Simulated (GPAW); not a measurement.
Two runs on Li3OBr (Pm-3m).

Symmetry: Pm-3m, No. 221, cubic system. The conventional cell has a = 3.949 Å, b = 3.949 Å, c = 3.949 Å, α = 90.00°, β = 90.00°, γ = 90.00°. Nearest to Li lie 2 O at 1.97 Å and 8 Li at 2.79 Å and 4 Br at 2.79 Å. Nearest to Br lie 12 Li at 2.79 Å. Nearest to O lie 6 Li at 1.97 Å. Farther neighbours and most contacts between anions are not listed.

```xyz
5
Lattice="3.9486 0.0000 0.0000 0.0000 3.9486 0.0000 0.0000 0.0000 3.9486" Properties=species:S:1:pos:R:3 pbc="T T T"
Li    1.9743    0.0000    0.0000
Li    0.0000    0.0000    1.9743
Li    0.0000    1.9743    0.0000
Br    1.9743    1.9743    1.9743
O     0.0000    0.0000    0.0000
```

The cell and positions are those that the Materials Project relaxed with its own functionals (PBE, PBE+U or r2SCAN), kept fixed.

The first (GPAW, G0W0 on LDA, PAW, 4×4×4 mesh, 183 bands, screening to 120 eV, Godby-Needs plasmon pole) moved the gap on the mesh from 4.23 eV to 6.26 eV.

What gap does the second give (GPAW, G0W0 on LDA, PAW, 4×4×4 mesh, 183 bands, screening to 120 eV, full frequency, Hilbert transform)?

6.34 eV, that is +0.08 eV from the first. These two treatments agree here; that need not hold for other pole counts or grids.

These stock PAW sets were not made for GW; the filled d or f shell of Br lies in the frozen core, which bears on start and correction.

In the G0W0 run levels were corrected at 2 k points alone, so a gap called «on the mesh» is the least over those, and an edge elsewhere would be missed.

Measured cost of this study's runs, whether or not they are used above (GPAW, LDA, Li3BrO, 5 atoms, cutoff 600 eV), all on 4 MPI ranks of Arm Neoverse V2, shared host:

| run | k-mesh | bands | screening cutoff | frequencies | wall time |
| --- | --- | --- | --- | --- | --- |
| SCF | 6×6×6 | – | – | – | 5.3 s |
| states at fixed density | 4×4×4 | 405 | – | – | 29 s |
| G0W0 | 4×4×4 | 183 | 120 eV | plasmon pole | 68 s |
| G0W0 | 4×4×4 | 183 | 120 eV | full frequency | 1.7 min |

Each time is that of one step. Some steps read the files of earlier runs, which need not all be listed here.

[Paths, hosts, dates, memory and timing lines, banners, echoed tables and standing remarks are left out of the program output.]

[Logs are printed without paths, hosts, clocks, repeated set-up lines and the standing remarks that a program may print on its own settings, such as how far it seeks lower states.]

[Runs of the session that timed out or met a known fault of the program may be left out.]

[Hosts, paths, dates, database ids (printed as entryN), source tags and the programs' standing remarks are cut or masked in the printed files.]
